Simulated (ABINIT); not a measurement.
# A GW chain in ABINIT: GaP (F-43m)

Aim: the G0W0 gap of GaP (F-43m) on LDA, step by step.

Method: LDA and many-body steps on it, plane waves, in ABINIT 10.8.3.

**The experiments to reproduce.**

- Gap 2.25 ± 0.04 eV: optical gap from Tauc plot (fundamental, indirect); spectroscopic ellipsometry, Tauc-Lorentz fit and Tauc plot; 300 K; film (GaP layer on Si reference sample) on Si (“Assessment of GaPSb/Si tandem material association properties for photoelectrochemical cells”, 2020, arxiv:2002.02774).

Most raw output is cut from this account.

### Step 1. The structure

The structure is cubic, space group F-43m (No. 216). The conventional cell has a = 5.450 Å, b = 5.450 Å, c = 5.450 Å, α = 90.00°, β = 90.00°, γ = 90.00°. Nearest to Ga lie 4 P at 2.36 Å. P has 4 Ga at 2.36 Å nearest. Farther neighbours are not listed.

The cell and positions come from the Crystallography Open Database and are kept as given unless a step says otherwise.

### Step 2. Ground state

This step: ABINIT 10.8.3; DFT, LDA, plane waves, norm-conserving pseudopotentials.

The ground-state density comes first.

run.abi reads:

```
acell 3*1.0 Angstrom
rprim 
  0.000000000000 2.725250000000 2.725250000000
  2.725250000000 0.000000000000 2.725250000000
  2.725250000000 2.725250000000 0.000000000000
ntypat 2
znucl 31 15
natom 2
typat 1 2
xred 
  0.000000000000 0.000000000000 0.000000000000
  0.250000000000 0.250000000000 0.250000000000
pp_dirpath "pseudos"
pseudos "Ga.upf, P.upf"
ecut 45
ngkpt 6 6 6
nshiftk 1
shiftk 0 0 0
kptopt 1
chksymbreak 0
nband 18
occopt 1
tolvrs 1e-10
nstep 60
prtwf 0
optforces 0
optstress 0
indata_prefix "in"
outdata_prefix "out"
tmpdata_prefix "tmp"
```

The run is started by

```sh
OMP_NUM_THREADS=1 mpirun -n 4 abinit run.abi > log
```

Elapsed: 15 s, on 4 MPI ranks of Arm Neoverse V1, shared host; peak memory 0.32 GiB; 60 s of CPU time.

Numbers from this step:

```yaml
total_energy: -6936.8373 eV
gap: 1.490 eV
k_of_the_valence_top: 0, 0, 0
k_of_the_conduction_bottom: 0.5, 0, 0
least_direct_gap: 1.590 eV
```

The gap is indirect, with the least direct gap 0.10 eV higher.

### Step 3. Bands along the symmetry lines

The cheap functional maps the bands first; the places of the edges decide which points the dearer methods must see.

run.abi reads:

```
acell 3*1.0 Angstrom
rprim 
  0.000000000000 2.725250000000 2.725250000000
  2.725250000000 0.000000000000 2.725250000000
  2.725250000000 2.725250000000 0.000000000000
ntypat 2
znucl 31 15
natom 2
typat 1 2
xred 
  0.000000000000 0.000000000000 0.000000000000
  0.250000000000 0.250000000000 0.250000000000
pp_dirpath "pseudos"
pseudos "Ga.upf, P.upf"
ecut 45
iscf -2
irdden 1
kptopt 0
nkpt 50
kpt 
  0.00000000 0.00000000 0.00000000
  -0.06250000 -0.06250000 0.00000000
  -0.12500000 -0.12500000 0.00000000
  -0.18750000 -0.18750000 0.00000000
  -0.25000000 -0.25000000 0.00000000
  -0.31250000 -0.31250000 0.00000000
  -0.37500000 -0.37500000 0.00000000
  -0.43750000 -0.43750000 0.00000000
  -0.50000000 -0.50000000 0.00000000
  -0.48437500 -0.48437500 0.03125000
  -0.46875000 -0.46875000 0.06250000
  -0.45312500 -0.45312500 0.09375000
  -0.43750000 -0.43750000 0.12500000
  -0.42187500 -0.42187500 0.15625000
  -0.40625000 -0.40625000 0.18750000
  -0.39062500 -0.39062500 0.21875000
  -0.37500000 -0.37500000 0.25000000
  -0.37500000 0.00000000 0.37500000
  -0.32812500 0.00000000 0.32812500
  -0.28125000 0.00000000 0.28125000
  -0.23437500 0.00000000 0.23437500
  -0.18750000 0.00000000 0.18750000
  -0.14062500 0.00000000 0.14062500
  -0.09375000 0.00000000 0.09375000
  -0.04687500 0.00000000 0.04687500
  0.00000000 0.00000000 0.00000000
  0.00000000 0.00000000 0.06250000
  0.00000000 0.00000000 0.12500000
  0.00000000 0.00000000 0.18750000
  0.00000000 0.00000000 0.25000000
  0.00000000 0.00000000 0.31250000
  0.00000000 0.00000000 0.37500000
  0.00000000 0.00000000 0.43750000
  -0.00000000 -0.00000000 0.50000000
  -0.06250000 -0.03125000 0.46875000
  -0.12500000 -0.06250000 0.43750000
  -0.18750000 -0.09375000 0.40625000
  -0.25000000 -0.12500000 0.37500000
  -0.31250000 -0.15625000 0.34375000
  -0.37500000 -0.18750000 0.31250000
  -0.43750000 -0.21875000 0.28125000
  -0.50000000 -0.25000000 0.25000000
  -0.50000000 -0.28125000 0.21875000
  -0.50000000 -0.31250000 0.18750000
  -0.50000000 -0.34375000 0.15625000
  -0.50000000 -0.37500000 0.12500000
  -0.50000000 -0.40625000 0.09375000
  -0.50000000 -0.43750000 0.06250000
  -0.50000000 -0.46875000 0.03125000
  -0.50000000 -0.50000000 0.00000000
istwfk *1
nband 23
nbdbuf 5
tolwfr 1e-07
nstep 50
prtwf 0
prtvol 0
indata_prefix "in"
outdata_prefix "out"
tmpdata_prefix "tmp"
```

It took 21 s on 4 MPI ranks; peak memory 0.32 GiB; 83 s of CPU time.

Numbers from this step:

| Quantity | Value |
| --- | --- |
| gap | 1.441 eV |
| k of the valence top | 0, 0, 0 |
| k of the conduction bottom | -0.4375, -0.4375, 0 |
| least direct gap | 1.590 eV |

The gap is 1.441 eV, −0.049 eV from the run before at this level.

Electronic bands along the path, in eV, zero at the top of the highest filled band:

```tsv
point	band 10	band 11	band 12	band 13	band 14	band 15	band 16	band 17
Γ	-12.52	0.00	0.00	0.00	1.59	3.79	3.79	3.79
halfway	-11.48	-3.75	-1.70	-1.70	2.04	3.57	6.64	6.64
X	-9.52	-6.86	-2.71	-2.71	1.50	1.68	10.42	10.42
halfway	-9.50	-6.81	-3.28	-2.60	1.70	2.62	9.35	9.55
U	-9.56	-6.65	-3.99	-2.28	2.04	4.68	8.10	8.14
jump to K	-9.56	-6.65	-3.99	-2.28	2.04	4.68	8.10	8.14
halfway	-11.38	-4.31	-2.49	-0.67	3.15	4.85	4.91	5.72
Γ	-12.52	0.00	0.00	0.00	1.59	3.79	3.79	3.79
halfway	-11.75	-3.94	-0.67	-0.67	1.98	4.65	4.65	6.17
L	-10.44	-6.72	-1.13	-1.13	1.49	4.63	4.63	8.05
halfway	-10.03	-6.51	-3.25	-1.96	3.33	4.17	6.35	7.78
W	-9.43	-6.66	-3.62	-3.47	4.59	4.76	5.96	6.00
halfway	-9.47	-6.76	-3.20	-3.13	2.63	2.81	8.35	8.45
X	-9.52	-6.86	-2.71	-2.71	1.50	1.68	10.42	10.42
```

### Step 4. Empty states on the mesh, 4×4×4 mesh, 1048 bands

The sums over transitions need many empty states on a uniform mesh; this step solves for them.

run.abi reads:

```
acell 3*1.0 Angstrom
rprim 
  0.000000000000 2.725250000000 2.725250000000
  2.725250000000 0.000000000000 2.725250000000
  2.725250000000 2.725250000000 0.000000000000
ntypat 2
znucl 31 15
natom 2
typat 1 2
xred 
  0.000000000000 0.000000000000 0.000000000000
  0.250000000000 0.250000000000 0.250000000000
pp_dirpath "pseudos"
pseudos "Ga.upf, P.upf"
ecut 45
ngkpt 4 4 4
nshiftk 1
shiftk 0 0 0
kptopt 1
chksymbreak 0
irdden 1
istwfk *1
nband 1048
prtvol 0
optdriver 6
gwr_task "HDIAGO"
paral_kgb 0
occopt 1
indata_prefix "in"
outdata_prefix "out"
tmpdata_prefix "tmp"
```

Elapsed: 1.8 min, on 4 MPI ranks; peak memory 3.8 GiB; 7.3 min of CPU time.

This step gave:

```
gap                                                           : 1.490 eV
k of the valence top                                          : 0, 0, 0
k of the conduction bottom                                    : 0.5, 0, 0
least direct gap                                              : 1.590 eV
k points computed                                             : 8
lowest point of the top converged band, above the valence top : 485.0819 eV
```

On this mesh the gap is 1.490 eV.

### Step 5. Screening, 4×4×4 mesh, 720 bands, screening to 466.9 eV

The RPA dielectric matrix is built and inverted for each q.

This step: RPA screening on LDA, plane waves, norm-conserving pseudopotentials.

Edit run.abi of step 4 so:

```diff
@@ -20,10 +20,11 @@
 chksymbreak 0
-irdden 1
 istwfk *1
-nband 1048
-prtvol 0
-optdriver 6
-gwr_task "HDIAGO"
-paral_kgb 0
 occopt 1
+irdwfk 1
+optdriver 3
+nband 720
+ecuteps 17.16
+inclvkb 2
+awtr 1
+symchi 1
 indata_prefix "in"
```

Wall time 21 min (4 MPI ranks); peak memory 5.4 GiB.

This step gave:

```yaml
eps_infinity_with_local_fields_on_this_mesh_along_the_program_s_q_direction: 21.21
the_same_without_local_fields: 22.96
plasma_frequency: 29.76 eV
plane_waves_in_the_screening_matrix: 941
```

Local fields lower ε∞ by 8 %. On a Γ-centred mesh this coarse the value itself is usually too large, while a short band sum pulls it down.

### Step 6. Self-energy, 4×4×4 mesh, 720 bands, screening to 466.9 eV

The self-energy is evaluated for the states that the input lists, and the levels follow from it, in one-shot runs by the linearised quasiparticle equation.

This step: G0W0 on LDA, plane waves, norm-conserving pseudopotentials.

Edit run.abi of step 5 so:

```diff
@@ -23,8 +23,19 @@
 irdwfk 1
-optdriver 3
+optdriver 4
 nband 720
+gwcalctyp 0
+ecutsigx 45
+symsigma 1
+nkptgw 3
+kptgw 
+  0.0000000000 0.0000000000 0.0000000000
+  0.5000000000 0.0000000000 0.0000000000
+  0.5000000000 0.5000000000 0.0000000000
+bdgw 
+  11 17
+  12 16
+  12 15
 ecuteps 17.16
-inclvkb 2
-awtr 1
-symchi 1
+irdscr 1
+ppmodel 1
 indata_prefix "in"
```

It took 21 min on 4 MPI ranks; peak memory 6.6 GiB; 84 min of CPU time.

Numbers from this step:

```
G0W0 gap on the points computed              : 2.419 eV
starting gap on the mesh                     : 1.490 eV
k of the valence top                         : 0, 0, 0
k of the conduction bottom                   : 0.5, 0.5, 0
Z at the valence top                         : 0.782
Z at the conduction bottom                   : 0.807
least direct G0W0 gap on the computed points : 2.619 eV
```

The gap on the mesh goes from 1.49 eV to 2.42 eV, a correction of +0.93 eV.

Limits: finite bands, cutoff and mesh; no spin-orbit coupling; coarse k mesh. v1 is the top filled band, c1 the lowest empty one. The levels before and after the correction (eV, zero at the valence-band top of each column):

```tsv
	conduction bottom	valence top
Kohn-Sham	1.49	0.00
G0W0	2.42	0.00
```

```tsv
	level	energy (eV)
Kohn-Sham	Γ v3-v1	0.000
Kohn-Sham	Γ c1	1.590
Kohn-Sham	Γ c2-c4	3.788
Kohn-Sham	(0.5 0.5 0) v2-v1	-2.710
Kohn-Sham	(0.5 0.5 0) c1	1.499
Kohn-Sham	(0.5 0.5 0) c2	1.677
G0W0	Γ v3-v1	0.000
G0W0	Γ c1	2.619
G0W0	Γ c2-c4	4.937
G0W0	(0.5 0.5 0) v2-v1	-2.669
G0W0	(0.5 0.5 0) c1	2.419
G0W0	(0.5 0.5 0) c2	2.674
```

### Step 7. Where the time went

Times are wall times on 4 MPI ranks of Arm Neoverse V1, shared host, good to a factor of about two.

```tsv
step	time	share	memory (GiB)
ground state	15 s	1 %	0.32
bands along the symmetry lines	21 s	1 %	0.32
empty states on the mesh	1.8 min	4 %	3.8
screening	21 min	47 %	5.4
self-energy	21 min	48 %	6.6
```

### Step 8. Outcome

| Item | Value |
| --- | --- |
| LDA gap | 1.44 eV, indirect |
| G0W0 gap on the mesh | 2.42 eV |
| G0W0 gap over the zone (rigid shift) | 2.37 eV |
| GW settings | 4×4×4 mesh, 720 bands, screening to 466.9 eV, Godby-Needs plasmon pole |
| known limits | not at the basis limit; no spin-orbit coupling; coarse k mesh |

In words: G0W0 moves the gap on the mesh from 1.49 eV to 2.42 eV (+0.93 eV), with Z of 0.78 and 0.81 at the edges. The mesh misses the band edges by 0.05 eV in all; a rigid shift gives 2.37 eV for the zone. Local fields lower the RPA ε∞ on this mesh from 22.96 to 21.21; a Γ-centred mesh this coarse tends to raise both, most where the direct gap is narrow, while a short band sum lowers them. Only 3 of the mesh's irreducible points were corrected, so a valley elsewhere could overtake. Against experiment, by G0W0@LDA: the gap of 2.37 eV lies +0.12 eV from the measured 2.25 ± 0.04 eV (indirect, 300 K, on Si, 2020). The calculation has static nuclei and no excitons; a measured gap holds zero-point and thermal motion, which mostly lowers it. Bands and cutoff are finite, so the gap is not at the basis limit. The miss can reach some tenths of an eV and take either sign; the mesh is an error of its own. In the G0W0 run levels were corrected at 3 k points alone, so a gap called «on the mesh» is the least over those, and an edge elsewhere would be missed. The 4×4×4 mesh is coarse for this cell, which bears on the long-range parts of exchange and screening. The many-body steps are scalar-relativistic: spin-orbit coupling is not in them.

[Paths, hosts, dates, memory and timing lines, banners, echoed tables and standing remarks are left out of the program output.]

[Logs are printed without paths, hosts, clocks, repeated set-up lines and the standing remarks that a program may print on its own settings, such as how far it seeks lower states.]

[Runs of the session that timed out or met a known fault of the program may be left out.]

[Hosts, paths, dates, database ids (printed as entryN), source tags and the programs' standing remarks are cut or masked in the printed files.]

[G0W0 gaps are taken among the corrected bands and points alone; a level outside them can change the order at an edge.]

[Where the unnamed code stands beside ABINIT at settings called matched, ABINIT's density can come from a denser mesh and the files from another edition; pairs whose starting gaps differed by over 0.03 eV were left out, so agreement reads better than it is.]
